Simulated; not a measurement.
# The interstitial Cu_i (void) in SiC (F-43m) at charge +2, part 2 of 2

Wanted: the geometry of Cu_i (void) at charge +2 in SiC (F-43m), and the states that it brings. We take a cell of 54 host atoms with 1 Cu put in.

Plane-wave PAW DFT, r2SCAN; relaxation and single points of a defect supercell at fixed charge in a uniform background.

So far: Starting point; Geometry, r2SCAN.

## 3. Single point on the relaxed structure

Level of this step: plane-wave PAW DFT, r2SCAN; single point of a charged defect supercell on the structure relaxed with r2SCAN; PAW set soft_1.

This run also reports how far each state near the gap is spread, and the spin density at the nuclei.

Input file qp2_M1.point/input.yaml:

```yaml
crystal:
  checkpoint: "../qp2_M1.relax.run"
  host: checkpoint
total_charge: 2
basis:
  ecutwfc: 500
  xc_grid: 2
hamiltonian:
  xc: r2scan
  pseudopotentials: { kind: paw, paw: { folder: soft_1 } }
kpoints:
  mp_grid: { grid: [2, 2, 2], shift: [0.5, 0.5, 0.5] }
magnetization:
  spin_polarized: true
  initial_magnetization: 1
  spin_locking: { lock_magnetization: hard }
scf:
  occupations: { method: fixed }
  max_iter: 60
output:
  forces: true
  eigenvalues: true
  charged_corrections:
    epsilon: 7.06
    static_epsilon: 10.43
    defect_position: [0.25, 0.25, 0.916667]
  eigenstates: { localisation: true }
  populations: true
  efg: {}
checkpoint:
  read: "../qp2_M1.relax.run"
  write: "../qp2_M1.point.run"
  compress: false
  write_wavefunctions: false
  write_every: 100000
```

The run is started by

```
$ dft run input.yaml --threads 4 --pin off --max-ram 7536MiB --backend cpu --events-out ev --progress --plain --runs-dir out
```

Numbers of over 12 decimals in the logs are rounded to 6 here.

The log of the run:

```text
[...]
crystal.checkpoint: the structure is that of <dir>, a `relax` run, at its step 9: its result, under r2scan at a charge of 2 e; 55 atoms read, 0 with a starting moment; crystal.structure_sha256 for this input is
[...]
Crystal: 55 atoms, lattice volume = 558.142 Å³
Basis set: ecut = 500 eV, 14163 PW (Γ), exchange–correlation on 144×144×144 points (8 copies of the dense FFT grid, shifted against one another)
Bands: 172, of which v1, the nominal top of the filled ones, is band 117 counted from 1 (116 counted from 0)
Symmetry: 1 space group operations
[...]
k-points: 4 of 8 (time reversal used)
[...]
Stability of the state it starts from, as read at its close in the collinear treatment: not read, because the mixer in use, unlike msr1, does not test its closes by its own steps (another_mixer); its run was given moments
Starting moments: Σ|m| = 1 μB on 55 of 55 sites; this step starts from the density that it was given
[...]
SCF iter   1: F=—  HF=-30711.742120 eV  |F-HF|=—  |Δ(HF+E_count)|=         —  Δρ=9.42e-7 (↑9.33e-7 ↓9.42e-7)  dr2=1.17e-8  dr2_τ=5.95e-11  dr2_m=3.58e-11  M=1.000 μB ∫|m|=1.158 μB  β_m=1.20  ethr=1.58e-11  ⟨swp⟩=3.0  Hψ=3230  notcnv=0
[...]
SCF iter   2: F=-30711.742120 eV  HF=-30711.742120 eV  |F-HF|=3.11e-9  |Δ(HF+E_count)|=   2.31e-9  Δρ=6.95e-7 (↑6.95e-7 ↓6.92e-7)  dr2=6.38e-9  dr2_τ=3.33e-11  dr2_m=6.17e-12  M=1.000 μB ∫|m|=1.158 μB  ethr=5.00e-12  ⟨swp⟩=2.0  Hψ=2340  notcnv=0
SCF 1 converged in 2 iterations: F = -30711.742120 eV  dr2 = 6.38e-9
[...]
this state was not tested for a lower state beside it, because the mixer in use, unlike msr1, does not test its closes by its own steps (another_mixer; see scf.mixing.algorithm and scf.lower_state_search)
SCF converged after 2 iterations
Magnetization: 1.0000 μB (117.0000 up, 116.0000 down)
Absolute magnetization: 1.1601 μB (∫|ρ↑−ρ↓|, with the PAW one-centre terms)
[...]
Per-site moments (μB) at R_I (Å): [(0.00190764, 0.774502), (0.057151, 0.781719), (0.00274219, 0.773401), [... 52 left out ...]
Free energy (F): -30711.742120 eV
[...]
Internal energy: -30711.742120 eV  (E = F + TS)
E sigma→0 (E₀):  -30711.742120 eV
Fermi energy:    9.901469 (↑ 9.767676, ↓ 9.901469) eV
[...]
--- Forces (eV/Å), atoms counted from 1 ---
  atom   1  Si     0.00269086     0.00285343     0.00294724
  atom   2  C     -0.00576894     0.00157463     0.00233208
  [... 4 atoms left out ...]
  atom   7  Si     0.00681557    -0.00226093     0.00418707
  atom   8  C     -0.00375720    -0.00067138     0.00057591
  [... 10 atoms left out ...]
  atom  19  Si    -0.00196088     0.00334369    -0.00538818
  atom  20  C     -0.00252159    -0.00159933    -0.00014723
  [... 3 atoms left out ...]
  atom  24  C     -0.00294768    -0.00006738     0.00000176
  atom  25  Si     0.00157578    -0.00459757     0.00370844
  [... 3 atoms left out ...]
  atom  29  Si     0.00466497    -0.00170076     0.00290300
  atom  30  C      0.00060951    -0.00073024    -0.00662503
  [... 24 atoms left out ...]
  atom  55  Cu    -0.00024856    -0.00006653    -0.00221826
  max |Σ_I F_I| component: 4.33e-3 eV/Å
--- PAW observables at the nuclei: V_zz in 10²¹ V/m², potentials from the cell's mean, atoms counted from 1 ---
  [... 2 lines on atoms farther from the defect left out ...]
  atom   2  C  V_zz =    -1.189105   η = 0.9573   by run symmetry: allowed
            electrostatic potential = -418.253414 V   contact ρ = 865.809612 e/Å³   contact ρ_s (e/Å³): all electrons +0.109587, valence +0.172887
  [... 8 lines on atoms farther from the defect left out ...]
  atom   7  Si V_zz =    -6.263550   η = 0.0654   by run symmetry: allowed
[...]
atom   8  C  V_zz =    -1.207583   η = 0.9620   by run symmetry: allowed
[...]
atom  19  Si V_zz =    -6.362762   η = 0.1136   by run symmetry: allowed
[...]
atom  20  C  V_zz =    -1.013741   η = 0.5322   by run symmetry: allowed
[...]
atom  24  C  V_zz =    -1.196130   η = 0.9781   by run symmetry: allowed
[...]
atom  25  Si V_zz =    -6.466789   η = 0.1121   by run symmetry: allowed
[...]
atom  29  Si V_zz =    -6.275053   η = 0.0676   by run symmetry: allowed
[...]
atom  30  C  V_zz =    -1.198870   η = 0.9424   by run symmetry: allowed
[...]
atom  55  Cu V_zz =    -2.742525   η = 0.1854   by run symmetry: allowed
[...]
--- Charged-cell corrections in eV (Makov–Payne, q = +2.000 e, ε = 7.060 of the electrons, 10.430 with the ions) ---
[...]
E_corr1          = +1.430985  (monopole, q²α_M/2εL)
  F Makov-Payne    = n/a  (the rows are of the electrons' constant alone; dft place-levels tells what screens the charge)
[...]
--- Band table (eV; the first three rows and the last of 8) ---
[...]
[... further k-points left out ...]
--- Löwdin populations: 55 sites ---
  site symbol       q [e]    m [muB]
     0     Si      2.9288    -0.0012
     1      C      4.9219     0.0929
  [... 4 atoms left out ...]
     6     Si      3.0392     0.0035
     7      C      4.9211     0.0952
  [... 10 atoms left out ...]
    18     Si      3.0393     0.0060
    19      C      4.9331     0.0553
  [... 3 atoms left out ...]
    23      C      4.9212     0.0949
    24     Si      3.0406     0.0098
  [... 3 atoms left out ...]
    28     Si      3.0392     0.0037
    29      C      4.9217     0.0932
  [... 24 atoms left out ...]
    54     Cu     17.8850     0.1721
  spilling = 0.009703 (of n_electrons = 233.000000)
```

The job ended after 55 s (4 threads of Arm Neoverse V1, shared host; peak memory 2.9 GiB; 3.6 min of CPU time).

From eigenstates.tsv, first k-point; energies on the run's zero. The participation number counts the atoms that a state is spread over, of 55; bands count from 0.

| spin | band | energy (eV) | occupation | participation | largest share on | share |
| --- | --- | --- | --- | --- | --- | --- |
| down | 110 | 9.038 | 1.00 | 37.5 | C52 | 0.05 |
| down | 111 | 9.112 | 1.00 | 38.5 | C52 | 0.06 |
| down | 112 | 9.114 | 1.00 | 38.7 | C52 | 0.06 |
| down | 113 | 9.650 | 1.00 | 39.2 | C46 | 0.04 |
| down | 114 | 9.658 | 1.00 | 39.4 | C52 | 0.04 |
| down | 115 | 9.902 | 1.00 | 12.4 | Cu55 | 0.21 |
| down | 116 | 9.979 | 0.00 | 11.3 | Cu55 | 0.23 |
| down | 117 | 12.528 | 0.00 | 49.0 | Si19 | 0.04 |
| down | 118 | 12.537 | 0.00 | 49.3 | Si7 | 0.03 |
| down | 119 | 12.610 | 0.00 | 49.2 | Cu55 | 0.04 |
| down | 120 | 13.309 | 0.00 | 46.8 | Si19 | 0.04 |
| up | 111 | 9.063 | 1.00 | 38.2 | C52 | 0.06 |
| up | 112 | 9.070 | 1.00 | 38.2 | C52 | 0.06 |
| up | 113 | 9.524 | 1.00 | 23.6 | Cu55 | 0.12 |
| up | 114 | 9.554 | 1.00 | 26.6 | Cu55 | 0.11 |
| up | 115 | 9.691 | 1.00 | 33.2 | Cu55 | 0.08 |
| up | 116 | 9.706 | 1.00 | 28.5 | Cu55 | 0.10 |
| up | 117 | 12.511 | 0.00 | 48.5 | Si19 | 0.04 |
| up | 118 | 12.527 | 0.00 | 49.1 | Si7 | 0.04 |
| up | 119 | 12.601 | 0.00 | 49.1 | Cu55 | 0.05 |
| up | 120 | 13.292 | 0.00 | 46.5 | Si7 | 0.04 |
| up | 121 | 13.298 | 0.00 | 46.6 | Si19 | 0.04 |

Under r2SCAN at the first k-point of a 2×2×2 shifted mesh, the highest filled state is spin down, spread over 12 of 55 atoms, and the lowest empty one, 0.08 eV above it, is spin down, spread over 11 of 55 atoms.

Valence electrons by atom (Löwdin), nearest atoms first, with the excess over far atoms of the same element, which can also hold differences between inequivalent host sites (the log counts sites from 0):

| atom | distance from the centre (Å) | electrons | excess |
| --- | --- | --- | --- |
| Cu55 | 0.01 | 17.885 | - |
| Si25 | 2.08 | 3.041 | 0.133 |
| Si29 | 2.08 | 3.039 | 0.132 |
| Si19 | 2.09 | 3.039 | 0.132 |
| Si7 | 2.09 | 3.039 | 0.132 |
| C30 | 2.19 | 4.922 | -0.031 |
| C8 | 2.19 | 4.921 | -0.031 |
| C24 | 2.19 | 4.921 | -0.031 |

The largest moments in the atoms' spheres: Cu55 0.23, C8 0.06, C24 0.06, C30 0.06, C2 0.06, C12 0.03 μB.

Isotropic hyperfine couplings from the contact spin densities (Fermi contact term with core polarisation, no dipolar part), the largest:

| atom | isotope | distance from the centre (Å) | contact spin density (e/Å³) | A (MHz) |
| --- | --- | --- | --- | --- |
| Cu55 | 63Cu | 0.01 | -0.799 | -140.5 |
| C24 | 13C | 2.19 | 0.113 | 18.8 |
| C8 | 13C | 2.19 | 0.110 | 18.4 |
| C2 | 13C | 2.20 | 0.110 | 18.3 |
| C30 | 13C | 2.19 | 0.107 | 17.9 |
| C12 | 13C | 2.21 | 0.0531 | 8.8 |
| C20 | 13C | 2.21 | 0.0490 | 8.2 |
| Si41 | 29Si | 3.62 | -0.0568 | 7.5 |
| Si3 | 29Si | 3.63 | -0.0564 | 7.4 |
| Si17 | 29Si | 3.63 | -0.0505 | 6.7 |

From the caveats of place-levels on the r2SCAN run of this state at a 2×2×2 shifted mesh, each cut to its opening words:

- charge +2 (1 μB): it parts from the run at its places by a charge that spreads by about 2.1 Å along one vector (1.3 Å or more is wide), by its potential at epsilon 7.06, taken [...]
- charge +2 (1 μB): a band-filling correction moves a carrier to the host's band edge, which changes its energy by -0.379 eV
- charge +2 (1 μB): its alignment with the host at atomic sites is doubtful: the mean over the far sites moves by -0.1410 eV from their farther parts to their nearer, more than [...]
- charge +2 (1 μB): flagged: stability check not made

## 4. Summary of results

| Property | Result |
| --- | --- |
| charge | +2 |
| total moment | 1.00 μB, locked in the input |
| energy gained in the first finished relaxation of this state as set up | 5.96 eV, from the start as set up |
| largest displacement from the places given at the start | 0.20 Å |
| neighbours of Cu55 | Si 2.08, Si 2.08, Si 2.08, Si 2.08, C 2.19, C 2.19, C 2.19, C 2.19, C 2.21, C 2.21 Å |
| highest filled state at the first k-point | spin down, spread over 12 of 55 atoms |
| lowest empty state at the first k-point | 0.08 eV above it, spin down, spread over 11 of 55 atoms |
| largest moment in an atom's sphere | 0.23 μB on Cu55 |

**Reading.** At charge +2 the cell relaxes by 5.96 eV from its start (a figure that depends in part on that start) in its first finished relaxation; after the last one (r2SCAN) atoms stand up to 0.20 Å from the places given at the start; at the first k-point the highest filled state is spread over 12 of 55 atoms and the lowest empty one lies 0.08 eV above it. place-levels (r2SCAN) holds charge +2 at 1 μB, and puts (+2/+1) at 0.00 eV (with band filling) above the valence top, with a gap of 1.71 eV. The energy fell by 5.964 eV from the randomly displaced start; against the sites as typed, Si29 ends farthest off, by 0.20 Å, once the mean shift is taken out. Against a neutral run at the same places, place-levels reads the difference in charge as wide (2.11 Å where it is widest against the cell, wide from 1.31 Å); the carrier so read can be that of either run. Under r2SCAN at a 2×2×2 shifted mesh, the place-levels run that reads this state adds a band-filling term of -0.38 eV, which it does where it finds carriers beyond a band edge of the host. What this leaves open: r2SCAN makes the gap too small and tends to spread out bound carriers.

[Logs are printed without paths, hosts, clocks, repeated set-up lines and the standing remarks that a program may print on its own settings, such as how far it seeks lower states.]

[Hosts, paths, dates, database ids (printed as entryN), source tags and the programs' standing remarks are cut or masked in the printed files.]

[A defect's name tells the site on which it was built; relaxed atoms can leave that site.]

[For some hosts the program warned that the k-mesh of the response run may be too coarse for force constants and the static dielectric constant; such warnings are not shown here.]
